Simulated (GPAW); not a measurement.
CdSe (F-43m), treated twice.

It takes space group F-43m (No. 216, cubic). The conventional cell has a = 6.141 Å, b = 6.141 Å, c = 6.141 Å, α = 90.00°, β = 90.00°, γ = 90.00°. Nearest to Cd lie 4 Se at 2.66 Å. Se has 4 Cd at 2.66 Å nearest. Farther neighbours and most contacts between anions are not listed.

```xyz
2
Lattice="0.0000 3.0703 3.0703 3.0703 0.0000 3.0703 3.0703 3.0703 0.0000" Properties=species:S:1:pos:R:3 pbc="T T T"
Cd    0.0000    0.0000    0.0000
Se    4.6054    4.6054    4.6054
```

The cell and positions are those that the Materials Project relaxed with its own functionals (PBE, PBE+U or r2SCAN), kept fixed.

The first (GPAW, G0W0 on PBE, PAW, 4×4×4 mesh, 241 bands, screening to 150 eV, Godby-Needs plasmon pole) moved the gap on the mesh from 0.54 eV to 1.29 eV.

**Question.** What gap does the second give (GPAW, G0W0 with rALDA vertex on PBE, PAW, 4×4×4 mesh, 112 bands, screening to 90 eV, Godby-Needs plasmon pole)?

1.31 eV, that is +0.03 eV from the first. 

These stock PAW sets were not made for GW; the filled d or f shell of Se lies in the frozen core, which bears on start and correction.

In the G0W0 with rALDA vertex run levels were corrected at 1 k point alone, so a gap called «on the mesh» is the least over those, and an edge elsewhere would be missed.

Wall times in the study that this comes from, which may hold more runs than are used here (GPAW, PBE, CdSe, 2 atoms, k-mesh 4×4×4, cutoff 450 eV), all on 4 MPI ranks of AMD EPYC 7R43 (Zen 3), shared host:

| run | bands | screening cutoff | frequencies | wall time |
| --- | --- | --- | --- | --- |
| states at fixed density | 251 | – | – | 15 s |
| GW | 241 | 150 eV | plasmon pole | 11 min |
| GW | 112 | 90 eV | plasmon pole | 2.6 min |

Each time is that of one step. Some steps read the files of earlier runs, which need not all be listed here.

[Paths, hosts, dates, memory and timing lines, banners, echoed tables and standing remarks are left out of the program output.]

[Logs are printed without paths, hosts, clocks, repeated set-up lines and the standing remarks that a program may print on its own settings, such as how far it seeks lower states.]

[Runs of the session that timed out or met a known fault of the program may be left out.]

[Hosts, paths, dates, database ids (printed as entryN), source tags and the programs' standing remarks are cut or masked in the printed files.]
